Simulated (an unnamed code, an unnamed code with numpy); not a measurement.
## BAs: gap against imposed strain, fitted and tested on a withheld row

System: BAs, 1 B and 1 As in the cell. From the study “BAs under biaxial strain, [001] free”.

Method: DFT r2SCAN, spin-orbit coupling, plane waves, PAW; PAW set soft_1 (unnamed code). Settings shared by all rows: cutoff 500 eV, 8×8×8 k-mesh. Under compression the gap changes by -136 meV for each per cent of compression (line through 5 points, worst residual 1 meV). Under tension the gap changes by -187 meV for each per cent of tension (line through 5 points, worst residual 3 meV). Semilocal functionals usually give gaps that are too small, and light masses that are too light along with them.

In-plane strain imposed, axis [001] free.

Results; the value marked ? is withheld:

```tsv
imposed strain	gap (eV)
-0.02	1.0352
-0.015	1.1042
-0.01	?
-0.005	1.2398
0	1.3065
0.005	1.2180
0.01	1.1242
0.015	1.0285
0.02	0.9326
```

What gap should the row at imposed strain = -0.01 hold? Fit a suitable law to the other rows.

**Law.** Strain of this kind splits degenerate edges, and another branch bounds the gap on each side of zero, so two straight lines meet in a kink at x = 0, where x is the imposed strain. In symbols, E_g = c0 + c1 min(x, 0) + c2 max(x, 0), with gap in eV.

**Fit.** Least squares on 8 rows gives c0 = 1.3091, c1 = 13.6893 and c2 = -18.7247.

```tsv
imposed strain	computed	fit	computed − fit
-0.02	1.0352	1.03531	-0.00011
-0.015	1.1042	1.10376	0.00044
-0.005	1.2398	1.24065	-0.00085
0	1.3065	1.30910	-0.00260
0.005	1.2180	1.21548	0.00252
0.01	1.1242	1.12185	0.00235
0.015	1.0285	1.02823	0.00027
0.02	0.9326	0.93461	-0.00201
```

The gap moves by -137 meV for each per cent of compression and by -187 meV for each per cent of tension.

**Prediction.** At imposed strain = -0.01 the law predicts 1.17221 eV. The computed value is 1.1724 eV, 0.00019 above the prediction (under 0.1 % of it). The row lies between fitted rows, so this is an interpolation. The miss is smaller than the rms residual of the fit, 0.00172.

Measured cost of this study's runs, whether or not they are used above (unnamed code, r2SCAN, spin-orbit, BAs, 2 atoms, cutoff 500 eV), all on 4 threads of Intel Xeon at 2.50GHz (Skylake/Cascade Lake), shared host:

| run | k-mesh | dense mesh | runs | wall time |
| --- | --- | --- | --- | --- |
| SCF | 6×6×6 | – | 1 | 7.3 s |
| cell relaxation | 8×8×8 | – | 2 | 19 to 29 s each |
| SCF | 8×8×8 | – | 11 | 8.9 to 13 s each |
| SCF, dense-mesh levels and bands, from a saved state | 8×8×8 | 16×16×16 | 1 | 25 s |
| SCF and states at listed k-points, from a saved state | 8×8×8 | – | 21 | 9.3 to 31 s each |
| SCF, dense-mesh levels and bands, from a saved state | 8×8×8 | 12×12×12 | 8 | 27 to 31 s each |

Each time is that of one step. Some steps read the files of earlier runs, which need not all be listed here.

[Launcher and loader lines and one remark on files are left out of these logs.]

[Logs are printed without paths, hosts, clocks, repeated set-up lines and the standing remarks that a program may print on its own settings, such as how far it seeks lower states.]

[Hosts, paths, dates, database ids (printed as entryN), source tags and the programs' standing remarks are cut or masked in the printed files.]
